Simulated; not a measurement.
# BaMn2As2: Hubbard U from linear response

Aim: a Hubbard U for Mn in BaMn2As2 from linear response.

Program: an electronic-structure code. Level of theory: functionals named at each step; plane waves, collinear spin, no spin–orbit coupling. Results are calculated unless marked as measured.

Report form: the programs' logs are mostly left out.

In doubt: warnings of the run leave room for a lower electronic state (in some of the runs), so energies may not be the lowest and differences between runs may mislead.

## (1) The starting structure

The structure is tetragonal, space group I4/mmm (No. 139). Conventional cell: a = 4.264 Å, b = 4.264 Å, c = 13.381 Å, α = 90.00°, β = 90.00°, γ = 90.00°. Nearest to Ba lie 8 As at 3.54 Å. Nearest to Mn lie 4 As at 2.61 Å. As has 4 Mn at 2.61 Å and 4 Ba at 3.54 Å nearest. Farther neighbours are not listed.

The cell comes from a database of computed structures, and need not be the one that the compound takes in experiment.

## (2) The magnetic state

The response depends on the magnetic state, so a state is chosen first.

2 starts were run under PBE; the lowest per atom is taken, and its run is shown. Energies are taken at zero occupation width.

input.yaml

```yaml
crystal:
  lattice:
    - [-2.131839755, 2.131839755, 6.690485524]
    - [2.131839755, -2.131839755, 6.690485524]
    - [2.131839755, 2.131839755, -6.690485524]
  atoms:
    - { symbol: Ba, position: [0.0, 0.0, 0.0] }
    - { symbol: Mn, position: [0.75, 0.25, 0.5], spin: 3.5 }
    - { symbol: Mn, position: [0.25, 0.75, 0.5], spin: -3.5 }
    - { symbol: As, position: [0.63807672, 0.63807672, 0.0] }
    - { symbol: As, position: [0.36192328, 0.36192328, 0.0] }
magnetization:
  spin_polarized: true
kpoints:
  mp_grid: { grid: [13, 13, 13] }
hamiltonian:
  xc: pbe
scf:
  occupations: { method: fermi_dirac, width: 0.09 }
output:
  eigenvalues: true
  write_density: true
  write_potential: true
  elf: true
  volumetric_format: npy
```

Launch:

```
$ dft run input.yaml --threads 2 --pin off --max-ram 5120MiB --backend cpu --events-out ev --progress --plain --runs-dir out
```

The job ended after 4.1 min (2 threads of Arm Neoverse V1, shared host; peak memory 1.6 GiB; 8.2 min of CPU time).

| start | atoms | final state | energy (meV an atom) |
| --- | --- | --- | --- |
| parallel ++ | 5 | ferromagnetic | 156.6 |
| compensated +− | 5 | antiferromagnetic | 0.0 |

Spin moment in the sphere by atom:

```csv
atom,spin moment in the sphere (μB)
Ba1,0.00
Mn2,3.70
Mn3,-3.70
As4,0.00
As5,0.00
```

Spin density of the compensated +− start:

Spin density in the ac plane of the conventional cell at fractional y = 0.000, with atoms of Ba and Mn and As within 0.2 Å of it.

Ten even steps from '_' (-5.2 e/Å³) to '@' (5.2 e/Å³), each cell a mean:
```
++++++++++++++++++++++++++++
++++++++++++++++++++++++++++
++++++++++++++++++++++++++++
++++++++++++++++++++++++++++
++++++++++++++++++++++++++++
++++++++++**%%@@##++++++++++
++++++++++++##%%**++++++++++
++++==++++++++++++++++====++
++++======++++++++++======++
++++======++++++++++======++
++++++++++++++++++++++++++++
++++++++++++++++++++++++++++
++++++++++++++++++++++++++++
++++++++++++++++++++++++++++
++++++++++++++++++++++++++++
++++++++++========++++++++++
++++++++==============++++++
++++======--..__::======++++
++++========::..--========++
++++====================++++
++++++================++++++
++++++++++++++++++++++++++++
++++++++++++++++++++++++++++
++++++++++++++++++++++++++++
```
Columns run along a (4.3 Å), rows up along c (13.4 Å), edges of the conventional cell, whose origin can differ from the input's. Atoms in or near the plane, at fractional coordinates: Ba at (0.00, 0.00), Mn at (0.50, 0.75), Mn at (0.50, 0.25), As at (0.00, 0.64), As at (0.00, 0.36).

## (3) PBE

A run without U, to see what the plain functional makes of this start.

input.yaml

```yaml
crystal:
  lattice:
    - [-2.131839755, 2.131839755, 6.690485524]
    - [2.131839755, -2.131839755, 6.690485524]
    - [2.131839755, 2.131839755, -6.690485524]
  atoms:
    - { symbol: Ba, position: [0.0, 0.0, 0.0] }
    - { symbol: Mn, position: [0.75, 0.25, 0.5], spin: 4.1 }
    - { symbol: Mn, position: [0.25, 0.75, 0.5], spin: -4.1 }
    - { symbol: As, position: [0.63807672, 0.63807672, 0.0] }
    - { symbol: As, position: [0.36192328, 0.36192328, 0.0] }
magnetization:
  spin_polarized: true
kpoints:
  mp_grid: { grid: [14, 14, 14] }
hamiltonian:
  xc: pbe
scf:
  occupations: { method: fermi_dirac, width: 0.1 }
output:
  eigenvalues: true
```

Run time: 3.9 min. Hardware: 2 threads; peak memory 1.9 GiB.

Numbers from this step:

```
magnetization  : 0 μB
final state    : antiferromagnetic
largest moment : 3.696 μB
```

## (4) A changed input

The input is changed on purpose, to see how the run answers a poor choice.

Edit input.yaml of step 3 so:

```diff
@@ -6,3 +6,3 @@
   atoms:
-    - { symbol: Ba, position: [0.0, 0.0, 0.0] }
+    - { symbol: Ba, position: [0.0, 0.0, 0.0], spin: 2.0 }
     - { symbol: Mn, position: [0.75, 0.25, 0.5], spin: 4.1 }
@@ -11,4 +11,2 @@
     - { symbol: As, position: [0.36192328, 0.36192328, 0.0] }
-magnetization:
-  spin_polarized: true
 kpoints:
@@ -19,2 +17,3 @@
   occupations: { method: fermi_dirac, width: 0.1 }
+  max_iter: 60
 output:
```

It took 0.02 s on 2 threads; peak memory 0.03 GiB.

The input was rejected at the start.

The program's message: “Error: inconsistent input (magnetization.spin_polarized): false but per-atom `spin:`, `per_species`, `initial_magnetization`, `magnetic_field`, or `spin_locking` is set”

The change that led to it: magnetization = null and crystal.atoms[0].spin = 2.0.

## (5) PBE, one cell

The cheapest recipe shifts the site in the one cell.

Edit input.yaml of step 4 so:

```diff
@@ -6,3 +6,3 @@
   atoms:
-    - { symbol: Ba, position: [0.0, 0.0, 0.0], spin: 2.0 }
+    - { symbol: Ba, position: [0.0, 0.0, 0.0] }
     - { symbol: Mn, position: [0.75, 0.25, 0.5], spin: 4.1 }
@@ -11,9 +11,11 @@
     - { symbol: As, position: [0.36192328, 0.36192328, 0.0] }
+magnetization:
+  spin_polarized: true
 kpoints:
-  mp_grid: { grid: [14, 14, 14] }
+  mp_grid: { grid: [9, 9, 9] }
 hamiltonian:
   xc: pbe
+  hubbard: { sites: [{ species: Mn, l: d, u_eff: linear-response }] }
 scf:
   occupations: { method: fermi_dirac, width: 0.1 }
-  max_iter: 60
 output:
```

Run time: 5.5 min. Hardware: 2 threads; peak memory 1.1 GiB; 11 min of CPU time.

Site by site:

```
site  electrons  χ₀ (1/eV)  χ (1/eV)  U (eV)
 Mn2      5.632    -0.5115   -0.1613    4.20
 Mn3      5.632    -0.5115   -0.1613    4.20
```

For Mn2 the on-site elements alone give 1/χ₀ − 1/χ = 4.25 eV, the inverses of the full matrices 4.05 eV, and the program reports 4.20 eV, after an interpolation towards a dense mesh that it makes on unshifted meshes and on single cells of several shells. The state, moments and gap printed next belong to the closing SCF at this U.

Read from the output:

```
magnetization  : 0 μB
final state    : antiferromagnetic
largest moment : 4.286 μB
```

U on Mn is 4.20 eV. All images of the site are shifted together here, so the value is not converged.

## (6) PBE, q-mesh 2×2×2

A mesh of wavevectors stands for a supercell in which the shifted site is farther from its images.

Edit input.yaml of step 5 so:

```diff
@@ -14,6 +14,8 @@
 kpoints:
-  mp_grid: { grid: [9, 9, 9] }
+  mp_grid: { grid: [10, 10, 10] }
 hamiltonian:
   xc: pbe
-  hubbard: { sites: [{ species: Mn, l: d, u_eff: linear-response }] }
+  hubbard:
+    sites: [{ species: Mn, l: d, u_eff: linear-response }]
+    lr: { qmesh: [2, 2, 2] }
 scf:
```

Elapsed: 21 min, on 2 threads; peak memory 4.1 GiB.

The run was stopped unfinished when the time set aside for it ran out, so what it printed is not taken as a result.

## (7) All values together

5 further runs (PBE, one cell, PBE, shifted q-mesh 2×2×2, PBE, one cell, self-consistent and PBE, q-mesh 2×2×2, all-electron-atomic projectors) did not converge, ran out of time or were refused, and are not shown.

| run | k-mesh | state of the response | U(Mn) (eV) | largest moment at that U (μB) | CPU time |
| --- | --- | --- | --- | --- | --- |
| PBE | 14×14×14 | - | 0 | 3.70 | 7.7 min |
| PBE, one cell | 9×9×9 | chosen order | 4.20 | 4.29 | 11 min |

## (8) Summary of results

```yaml
u_mn: 4.20 eV
```

Linear response puts U for Mn in BaMn2As2 at 4.2 eV (PBE, one cell); no second recipe is at hand, so this account does not test its convergence. On one cell a shifted site acts on its own images, and only a mesh of wavevectors or a supercell can show how far that value is converged. The magnetic states on which the responses were measured: chosen order; 2 starts finished among the 2 run to choose the order.

[Logs and program files are shortened in this print: banners, set-up blocks, solver, clock and traceback lines can be left out without a mark of their own.]

[Logs are printed without paths, hosts, clocks, repeated set-up lines and the standing remarks that a program may print on its own settings, such as how far it seeks lower states.]

[Hosts, paths, dates, database ids (printed as entryN), source tags and the programs' standing remarks are cut or masked in the printed files.]

[Where a cell is said to come from a database of computed structures, the database is the Materials Project.]
